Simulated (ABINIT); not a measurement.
## Ta: vibrational entropy S against temperature, fitted and tested on a withheld row

System: Ta, 1 Ta in the cell, space group Im-3m. Cell as run: a = 2.841, b = 2.841, c = 2.841 Å, angles 109.5, 109.5, 109.5°, 1 atoms. From the study “Ta (Im-3m): phonons and their coupling to the electrons”.

Method: DFT PBEsol, scalar-relativistic, plane waves, PseudoDojo norm-conserving pseudopotentials (ABINIT 10.8.3). Settings shared by all rows: cutoff 25 Ha, 12×12×12 k-mesh, nonlocal form Legendre, Gaussian occupations, smearing width 0.01 Ha, 4×4×4 q-mesh, DOS mesh 19×19×19. The electron-phonon coupling of Ta (Im-3m) is intermediate, λ = 0.85 with ω_log = 159 K, which gives an estimated Tc of 6.9 K at μ* = 0.13; the meshes were not tested. The base run prints -0.57 GPa, mostly the error of a finite basis; the relaxation, with a smoothed and higher cutoff, had brought the cell to rest. These are harmonic frequencies at zero temperature: anharmonic shifts and linewidths and thermal expansion are left out. Spin-orbit coupling is left out, which can matter for the heavy elements here.

Harmonic thermodynamic functions per atom, summed over the density of states scaled to three modes an atom; melting is ignored.

Computed values, one withheld:

| temperature (K) | vibrational entropy S (J/mol-atom/K) |
| --- | --- |
| 0 | 0.00 |
| 50 | 5.35 |
| 100 | 16.23 |
| 200 | 31.41 |
| 300 | 41.11 |
| 400 | 48.13 |
| 500 | 53.63 |
| 600 | 58.14 |
| 700 | 61.96 |
| 800 | 65.28 |
| 900 | 68.20 |
| 1000 | ? |

**Question.** Choose a law, fit it, and give the withheld vibrational entropy S (temperature = 1000 K).

**Law.** At high temperature the harmonic entropy is S = 3R [ln(T/θ₀) + 1] + b/T², with kθ₀ the geometric mean of ħω, so S − 3R ln T is a straight line in 1/T² (3R = 24.943 J/(mol K), T in K). Only rows from 300 K up are used. In symbols, S − 3R ln T = c0 + c1 (10⁴/T²), with vibrational entropy S in J/mol-atom/K.

**Fit.** Least squares on 7 rows: the means are 0.0413953 for 10⁴/T² and -101.38 for S − 3R ln T; the sums about the means are Sxx = 0.00744136 and Sxy = 0.0232316. So c1 = Sxy/Sxx = 3.1219 and c0 = -101.38 − c1 × 0.0413953 = -101.51.

| temperature (K) | 10⁴/T² | S − 3R ln T | computed | fit | computed − fit |
| --- | --- | --- | --- | --- | --- |
| 300 | 0.11111 | -101.1617 | 41.11 | 41.109 | 0.001 |
| 400 | 0.0625 | -101.3175 | 48.13 | 48.133 | -0.003 |
| 500 | 0.04 | -101.3835 | 53.63 | 53.628 | 0.002 |
| 600 | 0.027778 | -101.4212 | 58.14 | 58.138 | 0.002 |
| 700 | 0.020408 | -101.4462 | 61.96 | 61.960 | 0.000 |
| 800 | 0.015625 | -101.4569 | 65.28 | 65.276 | 0.004 |
| 900 | 0.012346 | -101.4749 | 68.20 | 68.203 | -0.003 |

The intercept is 3R (1 − ln θ₀), so θ₀ = exp(1 − c0/3R) = 159 K, or 111 cm⁻¹.

**Prediction.** At temperature = 1000 K, 10⁴/T² = 0.01, the fit gives S − 3R ln T = -101.4788, so the law predicts 70.824 J/mol-atom/K. The computed value is 70.82 J/mol-atom/K, within one unit of its last digit of the prediction. The row lies beyond the fitted rows, so this is an extrapolation.

Wall times in the study that this comes from, which may hold more runs than are used here (ABINIT, PBEsol, Ta, 1 atom, k-mesh 12×12×12, cutoff 25 Ha), on shared hosts:

| run | q-mesh | hardware | wall time |
| --- | --- | --- | --- |
| single point | – | 8 MPI ranks of Arm Neoverse V1 | 5.1 s |
| phonons by linear response | 4×4×4 | 8 MPI ranks of Arm Neoverse V1 | 11 min |
| phonon density of states | 4×4×4 | 1 thread of Arm Neoverse V1 | 0.63 s |

Each time is that of one step. Some steps read the files of earlier runs, which need not all be listed here.

[Hosts, paths, dates, database ids (printed as entryN), source tags and the programs' standing remarks are cut or masked in the printed files.]
